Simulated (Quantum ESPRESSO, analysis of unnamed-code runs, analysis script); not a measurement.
# Where V_O puts its levels in Li2O (Fm-3m) (Quantum ESPRESSO)

Aim: transition levels and formation energies of V_O in Li2O (Fm-3m), from a cell of 81 host atoms with 1 O taken out.

Method: Quantum ESPRESSO plane-wave DFT, PBEsol, GBRV 1.5 PBEsol potentials, in Quantum ESPRESSO 7.5.

## 1. The structure

The cell holds 80 atoms: 54 Li and 26 O. Cell: a = 9.719 Å, b = 9.719 Å, c = 9.719 Å, α = 60.0°, β = 60.0°, γ = 60.0°. It derives from Li2O (space group Fm-3m). Nearest the centre at fractional (0.667, 0.333, 0.667): Li31 at 1.98 Å, Li68 at 1.98 Å, Li44 at 1.98 Å, Li62 at 1.98 Å, Li58 at 1.98 Å, Li34 at 1.98 Å, Li40 at 1.98 Å, Li71 at 1.98 Å.

As a file:

```
CELL_PARAMETERS angstrom
0.00000 6.87259 6.87259
6.87259 0.00000 6.87259
6.87259 6.87259 0.00000
ATOMIC_POSITIONS crystal
Li 0.25000 0.25000 0.25000
Li 0.08333 0.08333 0.08333
O 0.00000 0.00000 0.00000
Li 0.25000 0.25000 0.58333
Li 0.08333 0.08333 0.41667
O 0.00000 0.00000 0.33333
Li 0.25000 0.25000 0.91667
Li 0.08333 0.08333 0.75000
O 0.00000 0.00000 0.66667
Li 0.25000 0.58333 0.25000
Li 0.08333 0.41667 0.08333
O 0.00000 0.33333 0.00000
Li 0.25000 0.58333 0.58333
Li 0.08333 0.41667 0.41667
O 0.00000 0.33333 0.33333
Li 0.25000 0.58333 0.91667
Li 0.08333 0.41667 0.75000
O 0.00000 0.33333 0.66667
Li 0.25000 0.91667 0.25000
Li 0.08333 0.75000 0.08333
O 0.00000 0.66667 0.00000
Li 0.25000 0.91667 0.58333
Li 0.08333 0.75000 0.41667
O 0.00000 0.66667 0.33333
Li 0.25000 0.91667 0.91667
Li 0.08333 0.75000 0.75000
O 0.00000 0.66667 0.66667
Li 0.58333 0.25000 0.25000
Li 0.41667 0.08333 0.08333
O 0.33333 0.00000 0.00000
Li 0.58333 0.25000 0.58333
Li 0.41667 0.08333 0.41667
O 0.33333 0.00000 0.33333
Li 0.58333 0.25000 0.91667
Li 0.41667 0.08333 0.75000
O 0.33333 0.00000 0.66667
Li 0.58333 0.58333 0.25000
Li 0.41667 0.41667 0.08333
O 0.33333 0.33333 0.00000
Li 0.58333 0.58333 0.58333
Li 0.41667 0.41667 0.41667
O 0.33333 0.33333 0.33333
Li 0.58333 0.58333 0.91667
Li 0.41667 0.41667 0.75000
O 0.33333 0.33333 0.66667
Li 0.58333 0.91667 0.25000
Li 0.41667 0.75000 0.08333
O 0.33333 0.66667 0.00000
Li 0.58333 0.91667 0.58333
Li 0.41667 0.75000 0.41667
O 0.33333 0.66667 0.33333
Li 0.58333 0.91667 0.91667
Li 0.41667 0.75000 0.75000
O 0.33333 0.66667 0.66667
Li 0.91667 0.25000 0.25000
Li 0.75000 0.08333 0.08333
O 0.66667 0.00000 0.00000
Li 0.91667 0.25000 0.58333
Li 0.75000 0.08333 0.41667
O 0.66667 0.00000 0.33333
Li 0.91667 0.25000 0.91667
Li 0.75000 0.08333 0.75000
O 0.66667 0.00000 0.66667
Li 0.91667 0.58333 0.25000
Li 0.75000 0.41667 0.08333
O 0.66667 0.33333 0.00000
Li 0.91667 0.58333 0.58333
Li 0.75000 0.41667 0.41667
O 0.66667 0.33333 0.33333
Li 0.91667 0.58333 0.91667
Li 0.75000 0.41667 0.75000
Li 0.91667 0.91667 0.25000
Li 0.75000 0.75000 0.08333
O 0.66667 0.66667 0.00000
Li 0.91667 0.91667 0.58333
Li 0.75000 0.75000 0.41667
O 0.66667 0.66667 0.33333
Li 0.91667 0.91667 0.91667
Li 0.75000 0.75000 0.75000
O 0.66667 0.66667 0.66667
```

Known beforehand: the electronic dielectric constant, 2.94, and the static one, 7.43, from a response run on this crystal (DFPT, PBEsol, ph.x of Quantum ESPRESSO) at that run's own cell.

The cell's shortest repeat is 9.7 Å.

## 2. Quantum ESPRESSO: the charge states

Each charge needs its own total energy at its own relaxed structure. These runs start from structures relaxed at a lower cutoff in the same cell. A uniform background keeps charged cells neutral.

Method: Quantum ESPRESSO plane-wave DFT, PBEsol, GBRV 1.5 PBEsol potentials. One state in full; the table below says how the others differ.

The input, pw.in:

```
&CONTROL
  calculation = 'relax'
  prefix = 'pwscf'
  outdir = './tmp'
  pseudo_dir = './pseudo'
  tprnfor = .true.
  disk_io = 'low'
  nstep = 70
  forc_conv_thr = 0.00097
  etot_conv_thr = 0.0001
/
&SYSTEM
  ibrav = 0
  nat = 80
  ntyp = 2
  ecutwfc = 40
  ecutrho = 324
  nbnd = 162
  occupations = 'fixed'
  tot_charge = 2
  nosym = .true.
/
&ELECTRONS
  conv_thr = 8d-08
  electron_maxstep = 100
  mixing_beta = 0.5
/
&IONS
  ion_dynamics = 'bfgs'
/
ATOMIC_SPECIES
Li     6.9400 li_pbesol_v1.4.uspp.F.UPF
O     15.9990 o_pbesol_v1.2.uspp.F.UPF
CELL_PARAMETERS angstrom
   0.0000000000    6.8725859232    6.8725859232
   6.8725859232    0.0000000000    6.8725859232
   6.8725859232    6.8725859232    0.0000000000
ATOMIC_POSITIONS crystal
Li     0.2510659128    0.2487971244    0.2507956113
Li     0.0847445358    0.0797395217    0.0847375440
[... 28 atom lines left out ...]
Li     0.5702880982    0.2363469923    0.5697993683
[... 2 atom lines left out ...]
Li     0.5700134387    0.2374167674    0.9563122822
[... 5 atom lines left out ...]
Li     0.5704808133    0.6226766628    0.5700029375
[... 3 atom lines left out ...]
Li     0.3767241539    0.4297098066    0.7638629152
O      0.3357184462    0.3330503604    0.6667437848
[... 8 atom lines left out ...]
O      0.3356330772    0.6644039449    0.6667858906
[... 2 atom lines left out ...]
O      0.6670572675    0.0024501513   -0.0023616445
Li     0.9580326052    0.2362552810    0.5699208495
[... 3 atom lines left out ...]
Li     0.7640244662    0.0439407085    0.7627367170
[... 5 atom lines left out ...]
Li     0.7642117080    0.4298727675    0.3769501271
O      0.6670751558    0.3332610080    0.3355288185
[... 1 atom line left out ...]
Li     0.7641745047    0.4306663843    0.7638451546
[... 8 atom lines left out ...]
O      0.6671665551    0.6646503572    0.6668118334
K_POINTS crystal
1
0.25 0.25 0.25 1.0
```

The input, pp_potential.in:

```
&INPUTPP
  prefix = 'pwscf'
  outdir = './tmp'
  filplot = 'potential.dat'
  plot_num = 11
/
&PLOT
  nfile = 1
  filepp(1) = 'potential.dat'
  iflag = 3
  output_format = 6
  fileout = 'potential.cube'
/
```

The run is started by

```console
OMP_NUM_THREADS=1 mpirun -n 4 pw.x -in pw.in > pw.out
OMP_NUM_THREADS=1 mpirun -n 4 pp.x -in pp_potential.in > pp_potential.out
```

Log:

```text
[shortened: banners, details of potentials and solvers, and blank lines are left out]
     one sub-group per band group will be used
     scalapack distributed-memory algorithm (size of sub-group:  2*  2 procs)
     bravais-lattice index     =            0
     lattice parameter (alat)  =      18.3668  a.u.
     unit-cell volume          =    4381.1400 (a.u.)^3
     number of atoms/cell      =           80
     number of atomic types    =            2
     number of electrons       =       316.00
     number of Kohn-Sham states=          162
     kinetic-energy cutoff     =      40.0000  Ry
     charge density cutoff     =     324.0000  Ry
     scf convergence threshold =      8.0E-08
     mixing beta               =       0.5000
     number of iterations used =            8  plain     mixing
     energy convergence thresh.=      1.0E-04
     force convergence thresh. =      9.7E-04
     Exchange-correlation= SLA  PW   PSX  PSC
                           (   1   4  10   8   0   0   0)
     nstep                     =           70
     crystal axes: (cart. coord. in units of alat)
               a(1) = (   0.000000   0.707107   0.707107 )
               a(2) = (   0.707107   0.000000   0.707107 )
               a(3) = (   0.707107   0.707107   0.000000 )
     PseudoPot. # 1 for Li read from file:
     li_pbesol_v1.4.uspp.F.UPF
     Pseudo is Ultrasoft, Zval =  3.0
     PseudoPot. # 2 for O  read from file:
     o_pbesol_v1.2.uspp.F.UPF
     Pseudo is Ultrasoft + core correction, Zval =  6.0
[...]
atomic species   valence    mass     pseudopotential
     Li                3.00     6.94000     Li( 1.00)
     O                 6.00    15.99900     O ( 1.00)
     No symmetry found
     site n.     atom                  positions (alat units)
         1        Li     tau(   1) = (   0.3532654   0.3548697   0.3534565  )
[...]
number of k points=     1
                       cart. coord. in units 2pi/alat
        k(    1) = (   0.1767767   0.1767767   0.1767767), wk =   2.0000000
     Dense  grid:   431263 G-vectors     FFT dimensions: ( 108, 108, 108)
     Smooth grid:   149509 G-vectors     FFT dimensions: (  75,  75,  75)
     starting charge     293.6563, renormalised to     316.0000
     Self-consistent Calculation
     iteration #  1     ecut=    40.00 Ry     beta= 0.50
     total energy              =   -1621.54826104 Ry
     estimated scf accuracy    <       2.49793121 Ry
     iteration #  2     ecut=    40.00 Ry     beta= 0.50
[...]
total energy              =   -1621.47225332 Ry
     estimated scf accuracy    <       0.00000114 Ry
     iteration # 11     ecut=    40.00 Ry     beta= 0.50
[...]
k = 0.1768 0.1768 0.1768 ( 18717 PWs)   bands (ev):
   -39.6474 -39.6300 -39.6245 -39.6198 -39.6093 -39.6035 -39.5997 -39.5847
[...]
highest occupied, lowest unoccupied level (ev):     2.7184    5.3965
!    total energy              =   -1621.47225353 Ry
     estimated scf accuracy    <       0.00000001 Ry
[...]
convergence has been achieved in  11 iterations
     Forces acting on atoms (cartesian axes, Ry/au):
     atom    1 type  1   force =     0.00016871   -0.00046978    0.00007258
[...]
Total force =     0.005190     Total SCF correction =     0.000166
[...]
bfgs converged in   1 scf cycles and   0 bfgs steps
[...]
End of BFGS Geometry Optimization
     Final energy             =   -1621.4722535274 Ry
[...]
ATOMIC_POSITIONS (crystal)
Li               0.2510659128        0.2487971244        0.2507956113
[...]
JOB DONE.
```

It took 87 s on 4 MPI ranks of Arm Neoverse V1, shared host; peak memory 1.5 GiB.

The runs, on 4 MPI ranks of Arm Neoverse V1, shared host:

```tsv
charge	moment held (μB)	k-points	occupations	outcome	force calls	largest force component (eV/Å)	time
+2	no spin	one point at (¼, ¼, ¼)	fixed	converged	1	0.024	87 s
0	no spin	one point at (¼, ¼, ¼)	fixed	converged	2	0.022	2 min
−1	1	one point at (¼, ¼, ¼)	fixed	converged	7	0.024	15 min
+1	1	one point at (¼, ¼, ¼)	fixed	converged	1	0.022	3.3 min
```

## 3. Corrections and levels

A charged cell interacts with its periodic copies and the background. The energy of a point charge, screened by the host's static dielectric constant, removes the leading part. The potential at far atoms (Gaussian weight of 0.7 Å), less the host's and less the model's, gives a shift, which enters times the charge.

The host is the defect-free supercell at the same k-points; band edges come from the unit cell, dense mesh. Chemical potentials: Li (bcc) and O (O2 molecule), in the same program.

Quantum ESPRESSO, by state, in eV:

```tsv
charge	moment (μB)	energy over the host, electrons at the valence top	point-charge term	shift at far sites	its spread	correction
+2	0	438.406	1.294	-0.207	0.076	0.878
0	0	443.056	0.000	-0.142	0.024	0.000
−1	1	448.260	0.323	-0.057	0.027	0.380
+1	1	440.353	0.323	-0.154	0.042	0.169
```

Potentials at atomic sites for charge +2, some of the atoms:

```tsv
atom	distance from the model charge, at the starting site (Å)	potential less the host's (eV)	point-charge model (eV)
Li40	2.296	-0.418	-0.462
Li31	2.303	-0.426	-0.457
O45	3.218	-0.160	-0.045
O80	3.223	-0.159	-0.043
Li41	3.847	-0.097	0.104
Li35	3.849	-0.096	0.105
Li56	3.851	-0.092	0.105
Li7	3.854	-0.097	0.106
Li75	3.856	-0.099	0.106
O30	4.598	-0.154	0.219
Li17	4.989	0.036	0.180
Li79	4.993	0.040	0.181
Li1	4.994	0.044	0.180
O36	5.609	0.007	0.218
Li32	5.948	0.088	0.226
Li19	5.958	-0.057	0.267
```

Levels between the charges obtained, the lowest state of each, in eV from the valence top:

```tsv
level	corrected	uncorrected
(+2/+1)	1.238	1.947
(+1/0)	2.533	2.702
(0/−1)	5.585	5.204
```

Limit set by the element alone; other compounds of these elements are not counted. Chemical potentials from the elements' reference states: Li 0.00 eV, O -5.64 eV. Formation energies (Li-rich), with the Fermi level at the valence top and at the conduction bottom (gap 4.89 eV):

```tsv
charge	at valence top (eV)	at conduction bottom (eV)	correction included (eV)
+2	-2.80	6.98	0.88
+1	-1.57	3.32	0.17
0	0.97	0.97	0.00
−1	6.55	1.66	0.38
```

```tsv
Fermi level (eV)	lowest formation energy (eV)
0.00	-2.80
0.44	-1.92
0.89	-1.03
1.33	-0.23
1.78	0.21
2.22	0.65
2.67	0.97
3.11	0.97
3.56	0.97
4.00	0.97
4.45	0.97
4.89	0.97
```

Limit set by the element alone; other compounds of these elements are not counted. Chemical potentials from the elements' reference states: O 0.00 eV, Li -2.82 eV. Formation energy by charge state (O-rich; gap 4.89 eV):

```tsv
charge	at valence top (eV)	at conduction bottom (eV)	correction included (eV)
+2	2.84	12.62	0.88
+1	4.07	8.96	0.17
0	6.61	6.61	0.00
−1	12.19	7.30	0.38
```

```csv
Fermi level (eV),lowest formation energy (eV)
0.00,2.84
0.44,3.72
0.89,4.61
1.33,5.41
1.78,5.85
2.22,6.29
2.67,6.61
3.11,6.61
3.56,6.61
4.00,6.61
4.45,6.61
4.89,6.61
```

## 4. Summary of results

```yaml
gap_of_the_host: 4.89 eV
level_plus_2_plus_1: 1.24 eV above the valence top
level_plus_1_over_0: 2.53 eV above the valence top
formation_energy_at_charge_plus_2_fermi_level_at_the_valence_top_the_exchanged_atoms_from_their_elements: 2.84 eV
formation_energy_at_charge_plus_1_fermi_level_at_the_valence_top_the_exchanged_atoms_from_their_elements: 4.07 eV
formation_energy_at_charge_0_fermi_level_at_the_valence_top_the_exchanged_atoms_from_their_elements: 6.61 eV
```

**Reading.** With Quantum ESPRESSO, V_O has (+2/+1) at 1.24 and (+1/0) at 2.53 eV above the valence top, in a gap of 4.89 eV (charges −1 to +2 were run). The largest correction, 0.878 eV at charge +2, is 1.294 eV from the point charge and -0.415 eV from the shift. Of the steps between neighbouring charges, (0/−1) (5.58 eV) lies outside the gap. Where such a step puts a carrier into a host band, it costs more at these k-points than at the band edge (no band-filling term is applied), and its value means little; where the carrier stays bound, the too small gap or a large relaxation puts the step outside. At charge −1 the highest filled level, taken at these k-points, reaches the height of the host's conduction bottom or passes it, so a bound state there is at best a resonance with the band. The potential shift scatters over the far sites; times the charge that is up to 0.15 eV, a measure of how far the corrections hold. Under Li-rich conditions the lowest formation energy of the charges run is negative for Fermi levels from 0.00 to 1.57 eV. The elemental reference is the O2 molecule, taken at 0 K, with no correction of the binding and no zero-point energy. Keep in mind: one k-point off the zone centre stands for the whole zone; PBEsol makes the gap too small and tends to spread out bound carriers.

[Logs are printed without paths, hosts, clocks, repeated set-up lines and the standing remarks that a program may print on its own settings, such as how far it seeks lower states.]

[Hosts, paths, dates, database ids (printed as entryN), source tags and the programs' standing remarks are cut or masked in the printed files.]

[Where a table of states has a column of steps, it counts the stored structures, which are thinned; the runs took as many ionic steps or more.]

[For some hosts the program warned that the k-mesh of the response run may be too coarse for force constants and the static dielectric constant; such warnings are not shown here.]
